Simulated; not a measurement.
A series of runs on KBaLaWO6 (F-43m).

```xyz
10
Lattice="0.0000 4.3445 4.3445 4.3445 0.0000 4.3445 4.3445 4.3445 0.0000" Properties=species:S:1:pos:R:3 pbc="T T T"
K     2.1723    2.1723    2.1723
Ba    6.5168    6.5168    6.5168
La    0.0000    0.0000    0.0000
W     4.3445    4.3445    4.3445
O     2.3853    4.3445    4.3445
O     6.3038    4.3445    4.3445
O     4.3445    4.3445    6.3038
O     4.3445    4.3445    2.3853
O     4.3445    2.3853    4.3445
O     4.3445    6.3038    4.3445
```

The cell and positions are those that the Materials Project relaxed with its own functionals (PBE, PBE+U or r2SCAN), kept fixed. Spin-orbit coupling is left out unless a run names it.

Gaps on one mesh (2×2×2 mesh, 684 empty bands, screening to 150 eV, PAW set soft_1 files) as the start is changed. Program: an electronic-structure code.

```tsv
run	U (eV)	start gap (eV)	G0W0 gap (eV)
PBE	0	2.468	3.641
PBE+U(La-f,1)	1	2.457	3.632
PBE+U(La-f,4)	4	2.427	3.606
```

**Question.** Fit the last column against U by a straight line and predict the withheld run, PBE+U(La-f,2) (U = 2). How good is the prediction?

Least squares: the means are x = 1.667 and y = 3.626 eV; Σ(x − x̄)(y − ȳ) = -0.07535 and Σ(x − x̄)² = 8.667, so the slope is -0.008694.

G0W0: 3.641 −0.00869 x eV, with an r.m.s. residual of 0.000 eV. It predicts 3.623 eV; the run gave 3.623 eV, a miss of +0.000 eV, 0 % of the range of the series. The prediction is good.

The slopes are -0.010 (start) and -0.009 (G0W0) eV per unit.

Limits: not at the basis limit; f levels unsure; no spin-orbit coupling; coarse k mesh.

Measured cost of this study's runs, whether or not they are used above (G0W0, KBaLaWO6, 10 atoms, k-mesh 2×2×2, cutoff 420 eV, 684 empty bands, screening cutoff 150 eV, contour deformation), all on 1 × NVIDIA H100 80GB HBM3 (shared by up to 6 runs) with 2 threads of AMD EPYC 7R13 (Zen 3), shared host:

| level | runs | wall time |
| --- | --- | --- |
| PBE | 1 | 9.5 s |
| PBE+U | 3 | 14 to 18 s each |

[Paths, hosts, dates, memory and timing lines, banners, echoed tables and standing remarks are left out of the program output.]

[Logs are printed without paths, hosts, clocks, repeated set-up lines and the standing remarks that a program may print on its own settings, such as how far it seeks lower states.]

[Runs of the session that timed out or met a known fault of the program may be left out.]

[Cells called generated may have been cut or substituted from an entry of the Crystallography Open Database or the Materials Project.]

[Hosts, paths, dates, database ids (printed as entryN), source tags and the programs' standing remarks are cut or masked in the printed files.]
